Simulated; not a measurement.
**Bilayer GeSe: surface electronic structure**

How far below the vacuum do the levels of bilayer GeSe lie, and where along the normal do they sit?

Method: DFT, PBEsol, plane-wave PAW, default files, scalar-relativistic, in the first sound run; inputs show where later runs differ.

The database entry behind the starting cell differs from later determinations by our own check (about 0.3 % short), so it need not match the best structure at ambient conditions.

### 1. The starting structure

Symmetry: Pnma, No. 62, orthorhombic system. The conventional cell has a = 10.790 Å, b = 3.820 Å, c = 4.380 Å, α = 90.00°, β = 90.00°, γ = 90.00°. Nearest to Se lie 3 Ge at 2.54 to 2.58 Å. Nearest to Ge lie 3 Se at 2.54 to 2.58 Å. Farther neighbours and most contacts between anions are not listed.

Coordinates:

```cif
data_structure
_symmetry_space_group_name_H-M 'P 1'
_symmetry_Int_Tables_number 1
_cell_length_a 10.7900
_cell_length_b 3.8200
_cell_length_c 4.3800
_cell_angle_alpha 90.000
_cell_angle_beta 90.000
_cell_angle_gamma 90.000
_cell_volume 180.53
loop_
_atom_site_label
_atom_site_type_symbol
_atom_site_fract_x
_atom_site_fract_y
_atom_site_fract_z
_atom_site_occupancy
Se1 Se 0.14800 0.25000 0.50300 1
Se2 Se 0.64800 0.25000 0.99700 1
Se3 Se 0.35200 0.75000 0.00300 1
Se4 Se 0.85200 0.75000 0.49700 1
Ge5 Ge 0.87900 0.25000 0.10600 1
Ge6 Ge 0.37900 0.25000 0.39400 1
Ge7 Ge 0.62100 0.75000 0.60600 1
Ge8 Ge 0.12100 0.75000 0.89400 1
```

### 2. The crystal that the slab is cut from

The crystal itself, as given and without relaxation, is the reference for what the surface changes.

Input file input.yaml:

```yaml
crystal:
  lattice:
    - [10.79, 0.0, 0.0]
    - [0.0, 3.82, 0.0]
    - [0.0, 0.0, 4.38]
  atoms:
    - { symbol: Se, position: [0.148, 0.25, 0.503] }
    - { symbol: Se, position: [0.648, 0.25, 0.997] }
    - { symbol: Se, position: [0.352, 0.75, 0.003] }
    - { symbol: Se, position: [0.852, 0.75, 0.497] }
    - { symbol: Ge, position: [0.879, 0.25, 0.106] }
    - { symbol: Ge, position: [0.379, 0.25, 0.394] }
    - { symbol: Ge, position: [0.621, 0.75, 0.606] }
    - { symbol: Ge, position: [0.121, 0.75, 0.894] }
kpoints:
  mp_grid: { grid: [4, 8, 6] }
scf:
  occupations: { method: fermi_dirac, width: 0.02 }
  n_extra_bands: 12
hamiltonian:
  xc: pbesol
  pseudopotentials: { kind: paw }
output:
  forces: true
  stress: true
  efg: { contact_densities: true }
  dos:
    projected: true
    de: 0.05
    e_range: [-30, 12]
    nscf_kmesh: { grid: [4, 10, 10] }
```

On the command line:

```console
$ dft run input.yaml --threads 4 --pin off --max-ram 12288MiB --backend cpu --events-out ev --progress --plain --runs-dir out
```

Numbers of over 12 decimals in the logs are rounded to 6 here.

Output:

```text
scf.n_extra_bands = 12 over 60 filled bands (N_el = 120.0): the run solves 72 bands
Engine: dft, aarch64-unknown-linux-gnu
Pseudopotentials: kind: paw
Pseudopotential: Se, paw, valence charge 16, recommended cutoff 420 eV (normal), Se.paw
Pseudopotential: Ge, paw, valence charge 14, recommended cutoff 420 eV (normal), Ge.paw
Functional definition: PBEsol
  exchange = pbesol_x
  correlation = pbesol_c
Crystal: 8 atoms, lattice volume = 180.534 Å³
Basis set: ecut = 420 eV, 3547 PW (Γ), exchange–correlation on 150×54×60 points (8 copies of the dense FFT grid, shifted against one another)
Bands: 72, of which v1, the nominal top of the filled ones, is band 60 counted from 1 (59 counted from 0)
Symmetry: 8 space group operations
Space group: Pnma (ITA 62), of the structure as read, at distance tolerance 5.7e-5 Å
k-points: 60 of 192
Non-local potential: Se, projectors of the file, l = 0: 2, l = 1: 2, l = 2: 3, l = 3: 1
Non-local potential: Ge, projectors of the file, l = 0: 2, l = 1: 2, l = 2: 3, l = 3: 1
PAW form: soft (Blöchl's): semilocal exchange-correlation on the pseudo side does not see the compensation charge
PAW frozen core: Se, regenerated for the run's functional, and the local potential with it (the file was generated under x = pbe(κ = 0.804, μ = 0.219515), c = pbe(β = 0.066725))
PAW frozen core: Ge, regenerated for the run's functional, and the local potential with it (the file was generated under x = pbe(κ = 0.804, μ = 0.219515), c = pbe(β = 0.066725))
PAW one-centre angular grid: Se, 590 points (default); XC on 64 Gauss nodes
PAW one-centre angular grid: Ge, 590 points (default); XC on 64 Gauss nodes
Initial density: superposition of atomic densities (neutral atoms: chi_scale 0, normalization atom), corrected by the library's trained network
Initial wavefunctions: pseudopotential atomic-orbital guess
Functional: x = pbesol(κ = 0.804, μ = 0.123457), c = pbesol(β = 0.046)
SCF iter   1: F=—  HF=-38712.661572 eV  |F-HF|=—  |Δ(HF+E_count)|=         —  Δρ=2.64e-3  dr2=1.96e-2  ethr=1.77e-3  ⟨swp⟩=6.2  Hψ=14931  notcnv=0  defer=4
preconditioner: auto → Resta (q_TF=auto, 2.549 Å⁻¹)  ε∞=2.8  [insulator: Δε(μ)=0.554 eV  Ē_g=18.645 eV  σ=0.020 eV  W_gap=1.00  n_scr=56 (ndim 8)  ℏωp=24.7 eV  f_vac=0.000  D(μ)=0.00/eV (n_scr^D=0)  ε∞_Penn≈2.8]
SCF iter   2: F=—  HF=-38712.654482 eV  |F-HF|=—  |Δ(HF+E_count)|=   7.09e-3  Δρ=1.35e-3  dr2=5.13e-3  ethr=1.63e-5  ⟨swp⟩=2.4  Hψ=7749  notcnv=0  defer=329
SCF iter   3: F=—  HF=-38712.653751 eV  |F-HF|=—  |Δ(HF+E_count)|=   7.30e-4  Δρ=4.62e-4  dr2=4.51e-4  ethr=4.27e-6  ⟨swp⟩=2.0  Hψ=5203  notcnv=0  defer=329
SCF iter   4: F=—  HF=-38712.653685 eV  |F-HF|=—  |Δ(HF+E_count)|=   6.63e-5  Δρ=1.14e-4  dr2=2.15e-5  ethr=3.76e-7  ⟨swp⟩=2.0  Hψ=6391  notcnv=0  defer=329
SCF iter   5: F=—  HF=-38712.653680 eV  |F-HF|=—  |Δ(HF+E_count)|=   4.81e-6  Δρ=3.57e-5  dr2=1.53e-6  ethr=1.79e-8  ⟨swp⟩=2.0  Hψ=7463  notcnv=0  defer=329
SCF iter   6: F=-38712.653681 eV  HF=-38712.653681 eV  |F-HF|=5.94e-8  |Δ(HF+E_count)|=   1.05e-6  Δρ=8.17e-6  dr2=9.23e-8  ethr=8.33e-11  ⟨swp⟩=6.1  Hψ=18857  notcnv=0
SCF 1 converged in 6 iterations: F = -38712.653681 eV  dr2 = 9.23e-8
  greatest PAW one-centre occupation: 1.000 electrons in one spin orbital (limit 2), on the Se atom at site 3 (counted from 0), in its partial waves of l = 2
NSCF: frozen V_eff on 108 k-points
SCF converged after 6 iterations
Free energy (F): -38712.653681 eV
Harris-Foulkes:  -38712.653681 eV  (|F-HF|=5.94e-8)
Internal energy: -38712.653681 eV  (E = F + TS)
E sigma→0 (E₀):  -38712.653681 eV
Fermi energy:    9.062405 eV
--- Per-component energies (eV) ---
  E_band       = -2068.582398
  E_kinetic    = 913.033685
  E_local      = -18650.776864  (includes V_loc(G=0)·N_el)
  E_nonlocal   = -706.165580
  E_hartree    = 8686.354921
  E_xc         = -712.612049
  E_vxc        = -649.767021  (∫ρ·V_xc dr)
  E_paw        = -15369.281804  (= ΣΔE_a)
  E_vpaw       = -347.611608  (= ΣTr[D̂ρ^β])
  E_aug_tail   = -0.001235  (compensation charges beyond the density's cutoff)
  E_ewald      = -12880.910302
  E_core_change = 7.705547  (= ΣΔE_core)
  E_smearing   = -0.000000  (= −TS)
  E_closure    = -0.000000  (closes the sum)
  Σ components = -38712.653681   (vs F -38712.653681, Δ=0.00e0)
--- Forces (eV/Å), atoms counted from 1 ---
  atom   1  Se    -0.20141568    -0.00000000     0.01071377
  atom   2  Se    -0.20141568     0.00000000    -0.01071377
  atom   3  Se     0.20141568    -0.00000000     0.01071377
  atom   4  Se     0.20141568     0.00000000    -0.01071377
  atom   5  Ge     0.13221945    -0.00000000     0.01838546
  atom   6  Ge     0.13221945     0.00000000    -0.01838546
  atom   7  Ge    -0.13221945    -0.00000000     0.01838546
  atom   8  Ge    -0.13221945     0.00000000    -0.01838546
  max |Σ_I F_I| component: 1.11e-16 eV/Å
--- Stress (GPa, compression-positive) ---
        0.470175       0.000000       0.000000
        0.000000      -0.110220      -0.000000
        0.000000      -0.000000      -0.720653
  P = ⅓ Tr σ = -0.1202 GPa (-1.202 kbar)
--- PAW observables at the nuclei: V_zz in 10²¹ V/m², potentials from the cell's mean, atoms counted from 1 ---
  atom   1  Se V_zz =    -8.868596   η = 0.1372   by run symmetry: allowed
            electrostatic potential = -4710.428759 V   contact ρ = 262404.976655 e/Å³
  atom   2  Se V_zz =    -8.868596   η = 0.1372   by run symmetry: allowed
            electrostatic potential = -4710.428759 V   contact ρ = 262404.976655 e/Å³
  atom   3  Se V_zz =    -8.868596   η = 0.1372   by run symmetry: allowed
            electrostatic potential = -4710.428759 V   contact ρ = 262404.976655 e/Å³
  atom   4  Se V_zz =    -8.868596   η = 0.1372   by run symmetry: allowed
            electrostatic potential = -4710.428759 V   contact ρ = 262404.976655 e/Å³
  atom   5  Ge V_zz =    -6.515162   η = 0.1479   by run symmetry: allowed
            electrostatic potential = -4321.417401 V   contact ρ = 209893.183166 e/Å³
  atom   6  Ge V_zz =    -6.515162   η = 0.1479   by run symmetry: allowed
            electrostatic potential = -4321.417401 V   contact ρ = 209893.183166 e/Å³
  atom   7  Ge V_zz =    -6.515162   η = 0.1479   by run symmetry: allowed
            electrostatic potential = -4321.417401 V   contact ρ = 209893.183166 e/Å³
  atom   8  Ge V_zz =    -6.515162   η = 0.1479   by run symmetry: allowed
            electrostatic potential = -4321.417401 V   contact ρ = 209893.183166 e/Å³
--- Band table (eV; the first three rows and the last of 60) ---
  k-point 0: bands = [... 56 lower, 7.4306, 7.6468, 7.9253, 8.6627, 9.3459, 11.3397, 11.4199, 11.4720, ... 8 higher]
  k-point 1: bands = [... 56 lower, 7.4240, 7.4478, 8.1120, 8.5768, 9.4889, 10.7951, 11.3496, 11.4526, ... 8 higher]
  k-point 2: bands = [... 56 lower, 7.2756, 8.2106, 8.2534, 8.7649, 9.7991, 10.1148, 10.3123, 10.8093, ... 8 higher]
  k-point 59: bands = [... 56 lower, 7.2543, 7.2543, 7.2543, 7.2543, 11.2563, 11.2563, 11.2563, 11.2563, ... 8 higher]
```

Wall time 28 s (4 threads of Arm Neoverse V2, shared host); peak memory 1.1 GiB.

This step gave:

```yaml
free_energy: -38712.6537 eV
fermi_energy: 9.062 eV
symmetry_operations: 8
pressure: -0.1202 GPa
gap_on_the_k_mesh: 0.5810 eV
zero_of_energy: valence-band maximum
share_of_occupied_states_in_no_projected_shell: 0.0032 of the occupied states in the window
```

The DOS has structure finer than the step of the table below, so its rows give means over 1 eV, whole bins alone (the curve runs from -26.0 to 3.56 eV). Peaks (eV: height): total -24.5: 400; Se 4p -3.4: 3.42, -2.6: 3.88, -2.1: 4.69, -1.3: 4.06; Ge 4p -3.4: 1.73, -2.1: 1.74, -1.3: 1.64, 3.3: 4.26; Ge 4s -14.2: 0.409, -8.1: 3.12, -7.7: 2.72, -0.7: 0.950; Se 4s -12.8: 9.86.

The DOS by E, zero at the valence-band maximum; means over each step; values in states/eV/cell:

```csv
E (eV),total,Se 4p,Ge 4p,Ge 4s,Se 4s,Ge 3d
-25,27.1,0.00793,0.00141,1.3e-4,0.00492,27.1
-24,12.9,0.00378,6.7e-4,6.2e-5,0.00235,12.9
-23,0,0,0,0,0,0
-22,0,0,0,0,0,0
-21,0,0,0,0,0,0
-20,0,0,0,0,0,0
-19,0,0,0,0,0,0
-18,0,0,0,0,0,0
-17,0,0,0,0,0,0
-16,0,0,0,0,0,0
-15,0.102,0.00159,0.00774,0.0249,0.0676,0
-14,2.41,0.0675,0.378,0.350,1.61,9.3e-4
-13,5.46,0.0704,0.703,0.271,4.40,0.00663
-12,0.0318,9.8e-5,0.00246,7.2e-4,0.0284,0
-11,0,0,0,0,0,0
-10,0,0,0,0,0,0
-9,1.70,0.494,0.0744,1.05,0.0772,0
-8,4.25,1.16,0.196,2.59,0.284,7.4e-4
-7,1.48,0.391,0.0726,0.783,0.230,0
-6,0.574,0.118,0.0410,0.300,0.113,0
-5,2.66,1.50,0.984,0.119,0.0473,9.5e-4
-4,4.53,2.74,1.52,0.165,0.0774,0.00209
-3,5.18,3.29,1.54,0.223,0.0882,0.00253
-2,5.73,3.77,1.42,0.398,0.0690,0.00258
-1,5.08,2.98,1.14,0.821,0.0596,0.00132
0,0.821,0.527,0.121,0.153,0.00642,0
1,1.62,0.329,0.966,0.129,0.124,0
2,4.80,1.10,2.95,0.203,0.268,7.2e-4
3,6.03,1.59,3.56,0.156,0.158,7.7e-4
```

Recipe: projected DOS times atomic cross section and asymmetry factor (unpolarised light, 45° from the beam), occupied states only, Fermi edge at 300 K, a Lorentzian width of 0.2 eV growing by 0.03 eV per eV of binding energy, and a resolution of 0.1 eV. Curves are cut 10 eV under the photon energy, above any shell that the free atom's threshold puts out of reach, or at the lower edge of the window: 11.2 eV at 21.2 eV, 26.1 eV at 150 eV, 26.1 eV at 1486.7 eV, 26.1 eV at 5950 eV and 26.1 eV at 9251.7 eV. Matrix elements of the solid and inelastic losses aren't modelled, nor non-dipole terms, which matter above 3 keV.

How the area divides among the shells (%):

```csv
shell,21.2 eV,150 eV,1486.7 eV,5950 eV,9251.7 eV
Se 4s,0.0,0.9,6.6,27.0,35.3
Se 4p,87.0,1.4,10.9,20.9,20.0
Ge 4s,0.0,0.7,4.6,18.1,23.3
Ge 4p,12.9,0.4,2.7,4.8,4.5
Ge 3d,0.0,96.6,75.1,29.2,16.9
```

### 3. Relaxing the atoms

System of this step: GeSe. The cell holds 8 atoms: 4 Ge and 4 Se. Its edges and angles: a = 3.820 Å, b = 4.380 Å, c = 23.179 Å, α = 90.0°, β = 90.0°, γ = 90.0°. It derives from GeSe. How the cell was made: sheets cut from a layered crystal; 2 sheets. Regions: L1, 2 atoms (1 Se and 1 Ge); L2, 2 atoms (1 Ge and 1 Se); L3, 2 atoms (1 Se and 1 Ge); rest, 2 atoms (1 Se and 1 Ge). Vacuum lies along c.

The cut or typed positions aren't at rest, and spectra shift with geometry, so the relaxation comes first. A dispersion term is on, which sets the spacing of the sheets.

Input file input.yaml:

```yaml
crystal:
  lattice:
    - [3.82, 0.0, 0.0]
    - [0.0, 4.38, 0.0]
    - [0.0, 0.0, 23.17882]
  atoms:
    - { symbol: Ge, position: [0.25, 0.106, 0.67642874] }
    - { symbol: Se, position: [0.75, 0.497, 0.663859938] }
    - { symbol: Se, position: [0.25, 0.997, 0.568895656] }
    - { symbol: Ge, position: [0.75, 0.606, 0.556326854] }
    - { symbol: Ge, position: [0.25, 0.394, 0.443673146] }
    - { symbol: Se, position: [0.75, 0.003, 0.431104344] }
    - { symbol: Se, position: [0.25, 0.503, 0.336140062] }
    - { symbol: Ge, position: [0.75, 0.894, 0.32357126] }
kpoints:
  mp_grid: { grid: [6, 6, 1] }
scf:
  occupations: { method: fermi_dirac, width: 0.02 }
  n_extra_bands: 8
hamiltonian:
  xc: pbesol
  pseudopotentials: { kind: paw }
  dispersion: d3bj
output:
  forces: true
  write_potential: true
  volumetric_format: []
relax:
  f_tol: 0.03
  max_steps: 45
```

Output:

```text
[...]
Crystal: 8 atoms, lattice volume = 387.819 Å³
Basis set: ecut = 420 eV, 7615 PW (Γ), exchange–correlation on 54×60×320 points (8 copies of the dense FFT grid, shifted against one another)
Bands: 68, of which v1, the nominal top of the filled ones, is band 60 counted from 1 (59 counted from 0)
Symmetry: 4 space group operations
[...]
k-points: 16 of 36
[...]
SCF iter   1: F=—  HF=-38714.288959 eV  |F-HF|=—  |Δ(HF+E_count)|=         —  Δρ=1.79e-3  dr2=2.32e-2  ethr=1.77e-3  ⟨swp⟩=7.0  Hψ=4087  notcnv=0
[...]
SCF iter   6: F=-38714.282207 eV  HF=-38714.282207 eV  |F-HF|=6.81e-7  |Δ(HF+E_count)|=   1.80e-5  Δρ=2.01e-5  dr2=2.35e-6  ethr=1.56e-8  ⟨swp⟩=10.6  Hψ=10029  notcnv=0
WARN: dispersion: an atom stands within reach of a switch of its C6 between two reference coordination numbers of its element: through that C6 alone, e_disp changes by 0.025 eV or more while the distances to its neighbours run over a stretch of 0.05 Å that contains this geometry (sites counted from 0 in the run's list of atoms or, in a supercell that it derives, in that cell's: here a list of 8) — site 3 (Ge): coordination number 3.424 (about 3.20 to 3.65 with every neighbour 0.05 Å farther or nearer), switch near 3.408 between the references 3.897 (weight 0.53) and 2.919 (weight 0.47), e_disp changing by some 0.03 eV; [rest of the remark cut]
SCF 1 converged in 6 iterations: F = -38714.282207 eV  dr2 = 2.35e-6
[...]
relax step   1: F+E_penalty+E_count = -38714.28220740 eV  Δ(F+E_penalty+E_count) = +0.000e0 eV  max|allowed force component| = 2.382e-1 eV/Å  Δτ_max = 0.0000 Å  (6 SCF iters, dr2 threshold 2.25e-5 eV, accepted)
[...]
iter 1 solved again at ethr=5.87e-5 eV; its pass at ethr=3.10e-3 eV (dr2=7.04e-2 eV) is discarded
[...]
SCF iter   7: F=-38714.297781 eV  HF=-38714.297781 eV  |F-HF|=2.11e-7  |Δ(HF+E_count)|=   1.17e-6  Δρ=7.41e-6  dr2=6.48e-7  ethr=2.95e-9  ⟨swp⟩=10.1  Hψ=9494  notcnv=0
[...]
SCF 2 converged in 7 iterations: F = -38714.297781 eV  dr2 = 6.48e-7
relax step   2: F+E_penalty+E_count = -38714.29778127 eV  Δ(F+E_penalty+E_count) = -1.557e-2 eV  max|allowed force component| = 1.774e-1 eV/Å  Δτ_max = 0.1917 Å  (7 SCF iters, dr2 threshold 3.55e-6 eV, accepted)
SCF iter   1: F=—  HF=-38714.324935 eV  |F-HF|=—  |Δ(HF+E_count)|=         —  Δρ=2.96e-3  dr2=2.12e-2  ethr=1.69e-4  ⟨swp⟩=4.8  Hψ=2560  notcnv=0  defer=41
[...]
SCF iter   6: F=-38714.321472 eV  HF=-38714.321471 eV  |F-HF|=2.33e-7  |Δ(HF+E_count)|=   2.22e-6  Δρ=9.20e-6  dr2=9.34e-7  ethr=1.64e-9  ⟨swp⟩=10.0  Hψ=9454  notcnv=0
[...]
SCF 3 converged in 6 iterations: F = -38714.321472 eV  dr2 = 9.34e-7
relax step   3: F+E_penalty+E_count = -38714.32147159 eV  Δ(F+E_penalty+E_count) = -2.369e-2 eV  max|allowed force component| = 5.544e-2 eV/Å  Δτ_max = 0.0835 Å  (6 SCF iters, dr2 threshold 1.97e-6 eV, accepted)
[...]
relax step   4: F+E_penalty+E_count = -38714.30942611 eV  Δ(F+E_penalty+E_count) = +1.205e-2 eV  max|allowed force component| = 1.354e-1 eV/Å  Δτ_max = 0.1822 Å  (8 SCF iters, rejected (line search))
[...]
relax step   5: F+E_penalty+E_count = -38714.32926833 eV  Δ(F+E_penalty+E_count) = -7.797e-3 eV  max|allowed force component| = 3.007e-2 eV/Å  Δτ_max = 0.0703 Å  (7 SCF iters, accepted)
SCF iter   1: F=—  HF=-38714.329789 eV  |F-HF|=—  |Δ(HF+E_count)|=         —  Δρ=4.26e-4  dr2=4.54e-4  ethr=3.76e-6  ⟨swp⟩=3.9  Hψ=2693  notcnv=0  defer=42
[...]
SCF iter   6: F=-38714.329605 eV  HF=-38714.329605 eV  |F-HF|=1.72e-9  |Δ(HF+E_count)|=   2.93e-8  Δρ=1.31e-6  dr2=6.56e-9  ethr=7.12e-11  ⟨swp⟩=6.1  Hψ=6862  notcnv=0
[...]
SCF 6 converged in 6 iterations: F = -38714.329605 eV  dr2 = 6.56e-9
relax step   6: F+E_penalty+E_count = -38714.32960454 eV  Δ(F+E_penalty+E_count) = -3.362e-4 eV  max|allowed force component| = 3.910e-3 eV/Å  Δτ_max = 0.0160 Å  (6 SCF iters, accepted)
NSCF: frozen V_eff on 16 k-points
the band table was solved once a step of the walk had ended and its energy, with any forces and stress, was formed, with the checks that follow a solve (4605 applications of the Hamiltonian). They found nothing against the state; the energy, forces and stress were not computed again (output.eigenvalues in the input reference)
SCF converged after 6 iterations
Free energy (F): -38714.329605 eV
[...]
Internal energy: -38714.329605 eV  (E = F + TS)
E sigma→0 (E₀):  -38714.329605 eV
Fermi energy:    2.051500 eV
[...]
--- Forces (eV/Å), atoms counted from 1 ---
  atom   1  Ge     0.00000000     0.00000815     0.00009669
  atom   2  Se     0.00000000     0.00296558     0.00095439
  atom   3  Se     0.00000000    -0.00391038    -0.00271996
  atom   4  Ge     0.00000000     0.00090154    -0.00270046
  atom   5  Ge     0.00000000    -0.00090154     0.00270046
  atom   6  Se     0.00000000     0.00391038     0.00271996
  atom   7  Se     0.00000000    -0.00296558    -0.00095439
  atom   8  Ge     0.00000000    -0.00000815    -0.00009669
  max |Σ_I F_I| component: 3.52e-19 eV/Å
--- Band table (eV; the first three rows and the last of 16) ---
  k-point 0: bands = [... 56 lower, -0.2587, 0.1075, 0.8628, 1.3331, 2.6922, 4.0510, 4.1782, 4.2583, ... 4 higher]
  k-point 1: bands = [... 56 lower, 0.1334, 0.3261, 0.6406, 1.1416, 2.7556, 4.0361, 4.2251, 4.4086, ... 4 higher]
  k-point 2: bands = [... 56 lower, 0.1544, 0.5600, 1.3204, 1.5620, 2.8835, 3.1940, 3.2808, 3.9022, ... 4 higher]
  k-point 15: bands = [... 56 lower, -0.2586, -0.2586, 0.0420, 0.0420, 4.5440, 4.5440, 4.6522, 4.6522, ... 4 higher]
--- Relaxed structure (6 steps of the walk, 5 accepted, 0 SCFs on fresh bases) ---
  F+E_penalty+E_count = -38714.32960454 eV   max|allowed force component| = 3.910e-3 eV/Å
  atoms:
    - { symbol: Ge, position: [0.25, 0.097203, 0.671509] }
    - { symbol: Se, position: [0.750000, 0.495517, 0.667135] }
    - { symbol: Se, position: [0.25, 0.998662, 0.564758] }
    - { symbol: Ge, position: [0.750000, 0.602670, 0.558837] }
    - { symbol: Ge, position: [0.25, 0.397330, 0.441163] }
    - { symbol: Se, position: [0.750000, 0.00133818, 0.435242] }
    - { symbol: Se, position: [0.25, 0.504483, 0.332865] }
    - { symbol: Ge, position: [0.750000, 0.902797, 0.328491] }
```

Run time: 27 s. Hardware: 4 threads; peak memory 1.1 GiB; 1.7 min of CPU time.

Step by step:

```csv
step,energy less that of the first step (eV),largest force component (eV/Å)
1,0.0000,0.2382
2,-0.0156,0.1774
3,-0.0393,0.0554
4,-0.0272,0.1354
5,-0.0471,0.0301
6,-0.0474,0.0039
```

Relaxation step 4 was tried and not accepted.

The run keeps the 4 symmetry operations that it works with, so distortions that break them were not tested.

The atoms that moved most (Å):

```csv
atom,dx,dy,dz,length
Ge1,0.000,-0.039,-0.114,0.120
Ge8,0.000,0.039,0.114,0.120
Se6,0.000,-0.007,0.096,0.096
Se3,0.000,0.007,-0.096,0.096
Se7,0.000,0.006,-0.076,0.076
Se2,0.000,-0.006,0.076,0.076
Ge4,0.000,-0.015,0.058,0.060
Ge5,0.000,0.015,-0.058,0.060
```

Numbers from this step:

| Property | Result |
| --- | --- |
| free energy | -38714.3296 eV |
| Fermi energy | 2.051 eV |
| symmetry operations | 4 |
| gap on the k-mesh | 0.9790 eV |
| ionisation potential, upper face | 4.676 eV |
| upper vacuum level less the lowest empty level (Kohn–Sham affinity) | 3.697 eV |
| ionisation potential, lower face | 4.676 eV |

The relaxation ends 5.9 meV an atom lower, with a largest force component of 0.0039 eV/Å.

(Continued in part 2 of 3.)

[Logs are printed without paths, hosts, clocks, repeated set-up lines and the standing remarks that a program may print on its own settings, such as how far it seeks lower states.]

[Hosts, paths, dates, database ids (printed as entryN), source tags and the programs' standing remarks are cut or masked in the printed files.]

[Maps of the electrostatic potential energy from the program leave out the sawtooth potential of an applied field or a dipole correction, so their vacuum need not be flat; work functions include it.]
